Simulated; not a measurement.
# CsSnBr3 (Pm-3m): G0W0 under other settings

A base run on CsSnBr3 (Pm-3m), then changed inputs.

Method: G0W0 on PBE, plane waves, PAW.

Report form: the programs' logs are mostly left out.

## (1) Starting point

The structure is cubic, space group Pm-3m (No. 221). Conventional cell: a = 5.839 Å, b = 5.839 Å, c = 5.839 Å, α = 90.00°, β = 90.00°, γ = 90.00°. Nearest to Cs lie 12 Br at 4.13 Å. Sn has 6 Br at 2.92 Å nearest. Nearest to Br lie 2 Sn at 2.92 Å and 4 Cs at 4.13 Å. Farther neighbours and most contacts between anions are not listed.

The cell and positions are those that the Materials Project relaxed with its own functionals (PBE, PBE+U or r2SCAN), kept fixed. Spin-orbit coupling is left out unless a step names it. The default PAW set here is soft_2. Its files were made with PBE.

## (2) The base run: 2×2×2 mesh, 507 empty bands, screening to 108 eV

Now the one-shot GW correction: screening in the RPA, then the self-energy of the levels asked for.

Input file input.yaml:

```yaml
crystal:
  lattice:
    - [5.83900561, 0.0, 0.0]
    - [0.0, 5.83900561, 0.0]
    - [0.0, 0.0, 5.83900561]
  atoms:
    - { symbol: Cs, position: [0.0, 0.0, 0.0] }
    - { symbol: Sn, position: [0.5, 0.5, 0.5] }
    - { symbol: Br, position: [0.5, 0.0, 0.5] }
    - { symbol: Br, position: [0.5, 0.5, 0.0] }
    - { symbol: Br, position: [0.0, 0.5, 0.5] }
kpoints:
  mp_grid: { grid: [2, 2, 2] }
hamiltonian:
  xc: pbe
scf:
  occupations: { method: fixed }
gw:
  n_empty_bands: 507
  ecut_chi: 108
  qp_bands: [v2, c2]
  qp_kpoints: band_edges
  screening: { model: contour_deformation }
```

Started as:

```bash
> dft run input.yaml --threads 3 --pin off --max-ram 92160MiB --backend cuda --events-out ev --progress --plain --runs-dir out --devices 1 --max-vram 13GiB  # rebuilt from the run's record
```

Run time: 8.7 s. Hardware: 1 × NVIDIA H100 80GB HBM3 (shared by 6 runs) with 3 threads of AMD EPYC 7R13 (Zen 3), shared host; peak memory 1.5 GiB.

This step gave:

```yaml
bands_summed: 529
rpa_eps_infinity_on_this_mesh_eigenvalues: 160.2, 160.2, 160.2
plane_waves_in_the_screening_matrix: 485
q_points_in_the_mesh: 8
g0w0_gap_on_the_mesh: 1.042 eV
k_of_the_valence_top: -0.5, -0.5, -0.5
k_of_the_conduction_bottom: -0.5, -0.5, -0.5
starting_gap_on_the_mesh: 0.4411 eV
z_at_the_valence_top: 0.7318
z_at_the_conduction_bottom: 0.7450
least_direct_g0w0_gap_on_the_computed_points: 1.042 eV
```

The gap on the mesh goes from 0.44 eV to 1.04 eV, a correction of +0.60 eV. Between the two edge states, bare exchange in place of the xc potential would open the gap by 5.76 eV, and correlation takes back 5.16 eV.

## (3) Variant: larger pair-density box

input.yaml, as its differences from that of step 2:

```diff
@@ -18,4 +18,4 @@
 gw:
-  n_empty_bands: 507
-  ecut_chi: 108
+  n_empty_bands: 452
+  ecut_chi: 100
   qp_bands: [v2, c2]
@@ -23 +23,2 @@
   screening: { model: contour_deformation }
+  ecutfock_ratio: 2
```

The job ended after 5.8 s (1 × NVIDIA H100 80GB HBM3 (shared by 6 runs) with 3 threads; peak memory 1.4 GiB).

The G0W0 gap on the mesh is 1.026 eV.

Against the base:

```tsv
setting	base	variant
empty bands	507	452
screening cutoff (eV)	108	100
ecutfock ratio	-	2
```

```tsv
quantity	variant	base
starting gap on the mesh	0.441	0.441
G0W0 gap on the mesh	1.026	1.042
least direct G0W0 gap on the computed points	1.026	1.042
Z at the valence top	0.732	0.732
Z at the conduction bottom	0.745	0.745
```

## (4) Variant: wider window of levels

input.yaml, as its differences from that of step 3:

```diff
@@ -20,5 +20,4 @@
   ecut_chi: 100
-  qp_bands: [v2, c2]
-  qp_kpoints: band_edges
+  qp_bands: [v6, c6]
+  qp_kpoints: [[0, 0, 0]]
   screening: { model: contour_deformation }
-  ecutfock_ratio: 2
```

Elapsed: 7.3 s, on 1 × NVIDIA H100 80GB HBM3 (shared by 6 runs) with 3 threads; peak memory 1.3 GiB; 5.1 s of CPU time.

Absolute levels on the run's own zero. QP, by row:

```tsv
k index	band	KS (eV)	Sigma_x (eV)	Sigma_c (eV)	Vxc (eV)	Z	QP linearised (eV)	QP (eV)	source	doubts
0	17	1.606	-19.03	3.214	-14.99	0.7042	0.7355	0.7834	root	
0	18	1.606	-19.03	3.214	-14.99	0.7042	0.7355	0.7834	root	
0	19	1.606	-19.03	3.214	-14.99	0.7042	0.7355	0.7834	root	
0	20	1.739	-19.3	3.09	-15.44	0.7058	0.9385	0.9756	root	
0	21	1.739	-19.3	3.09	-15.44	0.7058	0.9385	0.9756	root	
0	22	1.739	-19.3	3.09	-15.44	0.7058	0.9385	0.9756	root	
0	23	6.812	-3.685	-3.685	-7.285	0.7771	6.726	6.726	root	
0	24	7.855	-3.391	-3.673	-7.087	0.7761	7.878	7.878	root	
0	25	7.855	-3.391	-3.673	-7.087	0.7761	7.878	7.878	root	
0	26	8.485	-4.13	-3.917	-8.176	0.7643	8.615	8.614	root	
0	27	8.485	-4.13	-3.917	-8.176	0.7643	8.615	8.614	root	
0	28	8.485	-4.13	-3.917	-8.176	0.7643	8.615	8.614	root
```

Against the base:

```tsv
setting	base	variant
empty bands	507	452
screening cutoff (eV)	108	100
levels asked	v2 to c2	v6 to c6
points asked	band edges	[[0, 0, 0]]
```

## (5) Summary of results

| Item | Value |
| --- | --- |
| base | 1.04 eV, 8.7 s |
| larger pair-density box | 1.03 eV, 5.8 s |
| wider window of levels | direct gap at the listed points 5.75 eV, 7.3 s |

In words: Larger pair-density box: the gap moves by −0.02 eV. The variant differs from the base in empty bands, screening cutoff and ecutfock ratio together, so the change can't be laid to one of them. Wider window of levels: only the listed points were computed; the least direct gap there is 5.75 eV, with empty bands, screening cutoff, levels asked and points asked changed against the base. All runs here use a coarse mesh and modest cutoffs; they test settings and are not final values. The 2×2×2 mesh is coarse for this cell (its supercell is 12 Å along the shortest edge). The RPA ε∞ on it, from the PBE start, is 160.25; such meshes misread the long-range screening, most where the gap is narrow. This is the ideal cubic cell; many perovskites, halides above all, are cubic only on average, and local tilts or off-centring can widen the gap. On this mesh the RPA ε∞ passes 90, more than nearly any semiconductor shows; a coarse mesh does this where one point with a narrow direct gap carries much weight. The screening is then too strong, and the G0W0 gap should not be taken as the material's. The many-body steps are scalar-relativistic: spin-orbit coupling is not in them.

[Paths, hosts, dates, memory and timing lines, banners, echoed tables and standing remarks are left out of the program output.]

[Logs are printed without paths, hosts, clocks, repeated set-up lines and the standing remarks that a program may print on its own settings, such as how far it seeks lower states.]

[Runs of the session that timed out or met a known fault of the program may be left out.]

[Cells called generated may have been cut or substituted from an entry of the Crystallography Open Database or the Materials Project.]

[Hosts, paths, dates, database ids (printed as entryN), source tags and the programs' standing remarks are cut or masked in the printed files.]
